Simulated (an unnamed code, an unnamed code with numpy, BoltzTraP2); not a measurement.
# BeTe: electron mobility, acoustic against temperature, fitted and tested on a withheld row

System: BeTe, 2 Be and 2 Te in the cell, space group P6_3mc. Cell as run: a = 3.911, b = 3.911, c = 6.463 Å, angles 90.0, 90.0, 120.0°, 4 atoms. From the study “What limits the mobility in BeTe”.

Method: DFT LDA, scalar-relativistic, plane waves, PAW (unnamed code). Settings shared by all rows: cutoff 420 eV. The relaxation-time mobilities include in-scattering, computed again from the inputs after a first pass without it. The continuum model cannot tell whether a carrier traps itself on a few atoms, as holes do in many halides and oxides. Two models stand side by side: the polaron model dresses the carrier and counts polar modes alone, while the relaxation-time model keeps the bare mass and adds acoustic and impurity scattering, so their mobilities need not agree. Hellwarth's formula also reads low where kT is well under the phonon energy, by about 3kT/2ħω. These are closed-form models on parabolic, isotropic bands, good for trends.

Models at n = N_ionised = 1e16 cm^-3; no intervalley or optical deformation scattering.

Results; the value marked ? is withheld:

```
temperature (K)  electron mobility, acoustic (cm²/Vs)
            100                                108000
            150                                 58900
            200                                 38200
            300                                 20800
            400                                 13500
            500                                     ?
            700                                  5840
```

Q: Fit the rows given and predict the electron mobility, acoustic at temperature = 500 K.

**Law.** Phonon-limited mobilities often follow a power of the temperature over a limited range, a straight line of ln μ against ln T. Only rows from 200 K up are used. In symbols, ln μ = c0 + c1 ln T, with electron mobility, acoustic in cm²/Vs.

**Fit.** Least squares on 4 rows: the means are 5.88617 for ln T and 9.66905 for ln μ; the sums about the means are Sxx = 0.832076 and Sxy = -1.24749. So c1 = Sxy/Sxx = -1.4992 and c0 = 9.66905 − c1 × 5.88617 = 18.494.

```
temperature (K)    ln T     ln μ  computed      fit  computed − fit
            200  5.2983  10.5506     38200  38207.6            -7.6
            300  5.7038   9.9427     20800  20803.2            -3.2
            400  5.9915   9.5104     13500  13514.8           -14.8
            700  6.5511   8.6725      5840   5840.6            -0.6
```

The exponent is c1 = -1.5, so μ goes as T^-1.5 over this range. This recovers the T^(−3/2) law that the deformation-potential formula has built in.

**Prediction.** At temperature = 500 K, ln T = 6.2146, the fit gives ln μ = 9.1771, so the law predicts 9672.8 cm²/Vs. The computed value is 9670 cm²/Vs, 2.8 below the prediction (under 0.1 % of it). The row lies between fitted rows, so this is an interpolation.

Wall times in the study that this comes from, which may hold more runs than are used here (LDA, BeTe, 4 atoms), all on 2 threads of Arm Neoverse V2, shared host:

| program | run | k-mesh | cutoff | dense mesh | runs | wall time |
| --- | --- | --- | --- | --- | --- | --- |
| unnamed code | SCF | 6×6×4 | 420 eV | – | 1 | 2.2 s |
| unnamed code | cell relaxation | 9×9×4 | 420 eV | – | 2 | 13 to 18 s each |
| unnamed code | SCF, dense-mesh levels and bands, from a saved state | 9×9×4 | 420 eV | 18×18×10 | 1 | 25 s |
| unnamed code | SCF and states at listed k-points, from a saved state | 9×9×4 | 420 eV | – | 1 | 22 s |
| BoltzTraP2 | BoltzTraP2 interpolation and integration | – | – | 18×18×10 | 1 | 5.3 s |
| unnamed code | relaxation of atoms and states at listed k-points | 6×6×4 | 420 eV | – | 6 | 4.5 to 12 s each |
| unnamed code | DFPT phonons | 9×9×4 | 420 eV | – | 1 | 1.9 min |

[Launcher and loader lines and one remark on files are left out of these logs.]

[Logs are printed without paths, hosts, clocks, repeated set-up lines and the standing remarks that a program may print on its own settings, such as how far it seeks lower states.]

[Hosts, paths, dates, database ids (printed as entryN), source tags and the programs' standing remarks are cut or masked in the printed files.]
